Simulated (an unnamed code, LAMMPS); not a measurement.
**Molecular dynamics of liquid mixture of sulfolane and H2O at 340 K (192 atoms)**

Wanted: a short trajectory of liquid mixture of sulfolane and H2O at 340 K (192 atoms) with its pair distributions.

Main program and level: unnamed code; Kohn-Sham DFT, PBE+D4, PAW (set soft_2), plane waves.

### 1. The starting structure

The cell holds 192 atoms: 28 O, 12 S, 48 C and 104 H. Its edges and angles: a = 12.778 Å, b = 12.778 Å, c = 12.778 Å, α = 90.0°, β = 90.0°, γ = 90.0°. 12 sulfolane, 4 H2O placed at random, at 1.21 g/cm³; overlaps pushed apart, then 10 ps at 450 K with MMFF94 bonds, angles, torsions, charges and radii (Halgren, J. Comput. Chem. 17, 490 (1996)) in harmonic and 12-6 forms; SPC/E water (Berendsen, Grigera and Straatsma, J. Phys. Chem. 91, 6269 (1987)). Snapshot after 20 ps at 340 K and fixed volume.

Limits known from the start: The network of contacts between molecules at the start is that of the classical potential that made the cell. The density was typed from a rule of thumb and may lie off the real one at this temperature. The Brillouin zone is sampled at Γ only, in a cell whose shortest periodic width is 13 Å.

### 2. How the cell was made

A classical potential makes the cell.

This step: classical MD, MMFF94 bonds, angles, torsions, charges and radii (Halgren, J. Comput. Chem. 17, 490 (1996)) in harmonic and 12-6 forms; SPC/E water (Berendsen, Grigera and Straatsma, J. Phys. Chem. 91, 6269 (1987)) (LAMMPS 22 Jul 2025 - Update 4).

in.lmp reads:

```
# liquid mixture of sulfolane and H2O
units real
atom_style full
boundary p p p
bond_style harmonic
angle_style harmonic
dihedral_style opls
improper_style harmonic
special_bonds lj 0 0 0.5 coul 0 0 0.75
read_data data.lmp
neigh_modify delay 0 every 1 check yes one 4000
comm_modify cutoff 12.0
timestep 0.5
thermo_style custom step time temp pe press density
thermo_modify norm yes
# push overlapping molecules apart
pair_style soft 2.6
pair_coeff * * 0.0
variable a equal ramp(1,60)
fix ad all adapt 1 pair soft a * * v_a
velocity all create 450 5276 mom yes dist gaussian
fix lim all nve/limit 0.03
fix lan all langevin 450 450 50 5277 zero yes
thermo 1000
run 3000 post no
unfix ad
pair_style lj/cut/coul/long 9.0
pair_modify mix arithmetic tail yes
pair_coeff 1 1 0.0763 3.0960   # O
pair_coeff 2 2 0.2681 3.4180   # S
pair_coeff 3 3 0.0678 3.3680   # C
pair_coeff 4 4 0.0216 2.5400   # H
pair_coeff 5 5 0.1553 3.1660   # O
pair_coeff 6 6 0.0000 1.0000   # H
# [... 19 lines left out ...]
compute msd all msd com yes
thermo 5000
fix md all nvt temp 340 340 100
run 20000 post no
print "== T340: mean square displacement over the hold $(c_msd[4]:%.2f) A^2"
unfix md
uncompute msd
write_dump all custom T340.dump id type xs ys zs modify sort id
```

On the command line:

```sh
lmp -in in.lmp -log none -nocite
```

Numbers of over 12 decimals in the logs are rounded to 6 here.

The program printed:

```text
LAMMPS (22 Jul 2025 - Update 4)
Reading data file ...
  orthogonal box = (0 0 0) to (12.77814 12.77814 12.77814)
  192 atoms
  orthogonal box = (0 0 0) to (12.77814 12.77814 12.77814)
  188 bonds
  364 angles
  492 dihedrals
   Step          Time           Temp          PotEng         Press         Density
         0   0              450            0.41288055    -1081.1605      1.2049997
      1000   500            425.49429      1.5489272      23868.056      1.2049997
      2000   1000           431.05643      1.5403104      22368.547      1.2049997
      3000   1500           433.25676      1.4653534      21867.97       1.2049997
[... 29 lines left out ...]
   Step          Time           Temp          PotEng         Press         Density
[... 4 lines left out ...]
   Step          Time           Temp          PotEng         Press         Density
[... 2 lines left out ...]
     25000   24000          346.51039     -0.24174428    -6583.7682      1.2049997
     30000   29000          348.96169     -0.19712364     3231.4633      1.2049997
     35000   34000          341.80005     -0.17941389     6563.7315      1.2049997
     37000   36000          337.56018      0.038097547   -1255.319       1.2049997
== T340: mean square displacement over the hold 6.00 A^2
```

The input also reads data.lmp (atoms, bonds and types; not printed here).

### 3. Single point at the start

The forces at the start show how far the geometry lies from a minimum of this functional.

input.yaml reads:

```yaml
crystal:
  lattice:
    - [12.77814, 0.0, 0.0]
    - [0.0, 12.77814, 0.0]
    - [0.0, 0.0, 12.77814]
  atoms:
    - { symbol: O, position: [0.6261, 0.46089, 0.92834] }
    - { symbol: S, position: [0.72681, 0.40902, 0.93474] }
    - { symbol: O, position: [0.79588, 0.40097, 0.84476] }
    - { symbol: C, position: [0.71418, 0.27904, 0.99038] }
    - { symbol: C, position: [0.76088, 0.29491, 0.10312] }
    - { symbol: C, position: [0.76098, 0.41534, 0.13389] }
    - { symbol: C, position: [0.79186, 0.46909, 0.03733] }
    - { symbol: H, position: [0.63225, 0.2534, 0.99172] }
    - { symbol: H, position: [0.75688, 0.23023, 0.93297] }
    - { symbol: H, position: [0.84173, 0.2758, 0.08143] }
    - { symbol: H, position: [0.73522, 0.23812, 0.16544] }
    - { symbol: H, position: [0.67991, 0.442, 0.14738] }
    - { symbol: H, position: [0.81611, 0.42546, 0.19662] }
    - { symbol: H, position: [0.87594, 0.47212, 0.02456] }
    - { symbol: H, position: [0.75918, 0.55261, 0.0325] }
    - { symbol: O, position: [0.32837, 0.75876, 0.28184] }
    - { symbol: S, position: [0.33127, 0.8517, 0.34356] }
    - { symbol: O, position: [0.26805, 0.94486, 0.32313] }
    - { symbol: C, position: [0.46857, 0.87475, 0.34612] }
    - { symbol: C, position: [0.49603, 0.87829, 0.46024] }
    - { symbol: C, position: [0.42559, 0.78741, 0.50482] }
    - { symbol: C, position: [0.31891, 0.8099, 0.47363] }
    - { symbol: H, position: [0.50744, 0.81105, 0.30842] }
    - { symbol: H, position: [0.50032, 0.94026, 0.30947] }
    - { symbol: H, position: [0.47181, 0.94925, 0.49853] }
    - { symbol: H, position: [0.58027, 0.87468, 0.47799] }
    - { symbol: H, position: [0.44691, 0.71691, 0.46092] }
    - { symbol: H, position: [0.4437, 0.76734, 0.58874] }
    - { symbol: H, position: [0.27444, 0.86511, 0.51886] }
    - { symbol: H, position: [0.27798, 0.73394, 0.47642] }
    - { symbol: O, position: [0.83272, 0.91655, 0.49793] }
    - { symbol: S, position: [0.90526, 0.99931, 0.53274] }
    [... 154 atom lines left out ...]
    - { symbol: O, position: [0.42454, 0.29664, 0.96749] }
    - { symbol: H, position: [0.47292, 0.24013, 0.94318] }
    - { symbol: H, position: [0.41976, 0.35226, 0.91265] }
    - { symbol: O, position: [0.17905, 0.79638, 0.71282] }
    - { symbol: H, position: [0.24048, 0.7485, 0.70512] }
    - { symbol: H, position: [0.1918, 0.84581, 0.77214] }
kpoints:
  mp_grid: { grid: [1, 1, 1] }
hamiltonian:
  xc: pbe
  dispersion: d4
scf:
  occupations: { method: fixed }
output:
  forces: true
```

On the command line:

```sh
dft run input.yaml --threads 4 --pin off --max-ram 8192MiB --backend cpu --events-out ev --progress --plain --runs-dir out
```

The program printed:

```text
Engine: dft, aarch64-unknown-linux-gnu
Pseudopotentials: kind: paw
Pseudopotential: O, paw, valence charge 6, recommended cutoff 420 eV (normal), O.paw
Pseudopotential: S, paw, valence charge 6, recommended cutoff 420 eV (normal), S.paw
Pseudopotential: C, paw, valence charge 4, recommended cutoff 420 eV (normal), C.paw
Pseudopotential: H, paw, valence charge 1, recommended cutoff 420 eV (normal), H.paw
[... 5 lines on functional and potentials left out ...]
Crystal: 192 atoms, lattice volume = 2086.426 Å³
Basis set: ecut = 420 eV, 40651 PW (Γ), exchange–correlation on 180×180×180 points (8 copies of the dense FFT grid, shifted against one another)
Bands: 460, of which v1, the nominal top of the filled ones, is band 268 counted from 1 (267 counted from 0)
Symmetry: 1 space group operations
Space group: P1 (ITA 1), of the structure as read, at distance tolerance 1.3e-4 Å
k-points: 1
[... 9 lines on functional and potentials left out ...]
Initial density: superposition of atomic densities (neutral atoms: chi_scale 0, normalization atom), corrected by the library's trained network
Initial wavefunctions: pseudopotential atomic-orbital guess
Functional: x = pbe(κ = 0.804, μ = 0.219515), c = pbe(β = 0.066725)
SCF iter   1: F=—  HF=-40411.382233 eV  |F-HF|=—  |Δ(HF+E_count)|=         —  Δρ=6.71e-3  dr2=1.17e0  ethr=1.77e-3  ⟨swp⟩=5.0  Hψ=1608  notcnv=0  defer=189
preconditioner: auto → Resta (q_TF=auto, 2.175 Å⁻¹)  ε∞=2.4  [insulator: Δε(μ)=4.962 eV  Ē_g=15.359 eV  n_scr=364 (ndim 8)  ℏωp=18.4 eV  f_vac=0.251  ε∞_Penn≈2.4]
SCF iter   2: F=—  HF=-40411.060730 eV  |F-HF|=—  |Δ(HF+E_count)|=   3.22e-1  Δρ=3.79e-3  dr2=2.21e-1  ethr=2.18e-4  ⟨swp⟩=2.0  Hψ=726  notcnv=0  defer=190
SCF iter   3: F=—  HF=-40411.043412 eV  |F-HF|=—  |Δ(HF+E_count)|=   1.73e-2  Δρ=1.48e-3  dr2=5.95e-2  ethr=4.11e-5  ⟨swp⟩=3.0  Hψ=545  notcnv=0  defer=80
automatic band count: iteration 3 solves 350 bands in place of 460: the levels show a gap, and the empty bands left out lie too high to hold charge; the band table lists the bands solved (type scf.n_extra_bands for more)
SCF iter   4: F=—  HF=-40411.040446 eV  |F-HF|=—  |Δ(HF+E_count)|=   2.97e-3  Δρ=4.49e-4  dr2=5.10e-3  ethr=1.11e-5  ⟨swp⟩=4.0  Hψ=437  notcnv=0  defer=80
SCF iter   5: F=—  HF=-40411.040169 eV  |F-HF|=—  |Δ(HF+E_count)|=   2.77e-4  Δρ=2.82e-4  dr2=1.75e-3  ethr=9.51e-7  ⟨swp⟩=2.0  Hψ=542  notcnv=0  defer=80
SCF iter   6: F=—  HF=-40411.039901 eV  |F-HF|=—  |Δ(HF+E_count)|=   2.68e-4  Δρ=1.22e-4  dr2=3.05e-4  ethr=3.27e-7  ⟨swp⟩=2.0  Hψ=544  notcnv=0  defer=80
SCF iter   7: F=—  HF=-40411.039866 eV  |F-HF|=—  |Δ(HF+E_count)|=   3.53e-5  Δρ=2.84e-5  dr2=1.98e-5  ethr=5.70e-8  ⟨swp⟩=2.0  Hψ=536  notcnv=0  defer=80
SCF iter   8: F=—  HF=-40411.040188 eV  |F-HF|=—  |Δ(HF+E_count)|=   3.22e-4  Δρ=1.84e-5  dr2=6.42e-6  ethr=3.69e-9  ⟨swp⟩=2.0  Hψ=618  notcnv=0  defer=80
SCF iter   9: F=—  HF=-40411.040187 eV  |F-HF|=—  |Δ(HF+E_count)|=   1.03e-6  Δρ=5.87e-6  dr2=6.92e-7  ethr=1.20e-9  ⟨swp⟩=2.0  Hψ=542  notcnv=0  defer=80
SCF iter  10: F=—  HF=-40411.040187 eV  |F-HF|=—  |Δ(HF+E_count)|=   6.47e-8  Δρ=2.38e-6  dr2=1.20e-7  ethr=1.29e-10  ⟨swp⟩=2.0  Hψ=542  notcnv=0  defer=80
SCF iter  11: F=-40411.040187 eV  HF=-40411.040187 eV  |F-HF|=1.28e-8  |Δ(HF+E_count)|=   6.64e-9  Δρ=1.16e-6  dr2=2.71e-8  ethr=1.87e-11  ⟨swp⟩=4.0  Hψ=1060  notcnv=0
SCF 1 converged in 11 iterations: F = -40411.040187 eV  dr2 = 2.71e-8
  greatest PAW one-centre occupation: 0.882 electrons in one spin orbital (limit 2), on the O atom at site 15 (counted from 0), in its partial waves of l = 0
SCF converged after 11 iterations
Free energy (F): -40411.040187 eV
Harris-Foulkes:  -40411.040187 eV  (|F-HF|=1.28e-8)
Internal energy: -40411.040187 eV  (E = F + TS)
E sigma→0 (E₀):  -40411.040187 eV
Fermi energy:    -0.422274 eV
--- Per-component energies (eV) ---
  E_band       = -4074.081113
  E_kinetic    = 12201.434728
  E_local      = -39945.171033  (includes V_loc(G=0)·N_el)
  E_nonlocal   = 3148.478907
  E_hartree    = 14900.731691
  E_xc         = -6511.158069
  E_vxc        = -7797.882360  (∫ρ·V_xc dr)
  E_paw        = -16474.051293  (= ΣΔE_a)
  E_vpaw       = -1482.334853  (= ΣTr[D̂ρ^β])
  E_aug_tail   = -0.072723  (compensation charges beyond the density's cutoff)
  E_ewald      = -7720.586763
  E_disp       = -10.645631  (pairwise vdW)
  E_smearing   = -0.000000  (= −TS)
  E_closure    = 0.000000  (closes the sum)
  Σ components = -40411.040187   (vs F -40411.040187, Δ=0.00e0)
--- Forces (eV/Å), atoms counted from 1 ---
  atom   1  O     -0.72316722     0.32872677    -0.50011008
  atom   2  S     -0.21781308    -1.08018271    -0.40381078
  atom   3  O      0.08852480     0.22637126    -0.79888962
  atom   4  C     -0.69461997     0.22786161     0.73827134
  atom   5  C      0.68948553    -0.17970145    -0.64662883
  atom   6  C     -1.51454612    -2.09281694    -0.38468818
  atom   7  C      0.61123840     2.97488104    -0.09391002
  atom   8  H      0.05178468     0.36059204    -0.13195953
  atom   9  H      0.03426745    -0.05179159     0.73099189
  atom  10  H      0.45778507    -0.06127242     0.96912430
  atom  11  H      0.03482934     0.80416085    -0.85858082
  atom  12  H      0.28042685    -0.25957599     0.89737395
  atom  13  H     -0.05298221     0.36106403     0.66465078
  atom  14  H      0.26221267    -0.09322209    -0.22898913
[...]
atom 191  H     -0.93617777     0.90860670     0.63618908
  atom 192  H      0.13290412    -1.14710203    -0.59263992
  max |Σ_I F_I| component: 6.97e-5 eV/Å
```

Wall time 20 s (4 threads of Arm Neoverse V2, shared host); peak memory 2.6 GiB.

The run gave:

| Quantity | Value |
| --- | --- |
| free energy | -40411.0402 eV |
| free energy per atom | -210.4742 eV/atom |
| SCF cycles | 11 |
| r.m.s. force component | 0.9989 eV/Å |
| longest force | 4.621 eV/Å |
| Fermi energy | -0.4223 eV |

The r.m.s. force component of 1.00 eV/Å sets the starting point.

Neighbours are counted within 1.34 Å (H-C), 1.21 Å (H-O), 1.85 Å (C-C), 2.21 Å (C-S), 1.88 Å (O-S).

Length of the force by element and coordination:

```tsv
element	coordination	atoms	mean length of the force (eV/Å)	spread	least	most
C	all	48	2.33	1.04	0.337	4.62
H	all	104	1.12	0.682	0.146	4.14
O	all	28	1.09	0.539	0.209	2.63
O	1	24	1.18	0.518	0.378	2.63
O	2	4	0.526	0.219	0.209	0.829
S	all	12	1.83	0.473	1.03	2.60
```

(Part 1 of 3 ends here.)

[Logs are printed without paths, hosts, clocks, repeated set-up lines and the standing remarks that a program may print on its own settings, such as how far it seeks lower states.]

[Hosts, paths, dates, database ids (printed as entryN), source tags and the programs' standing remarks are cut or masked in the printed files.]

[The MMFF94 radii named for the starting cell were scaled by 0.96; in molecules described by MMFF94, hydrogen bound to N, O or S took a small fixed 12-6 site in their place.]
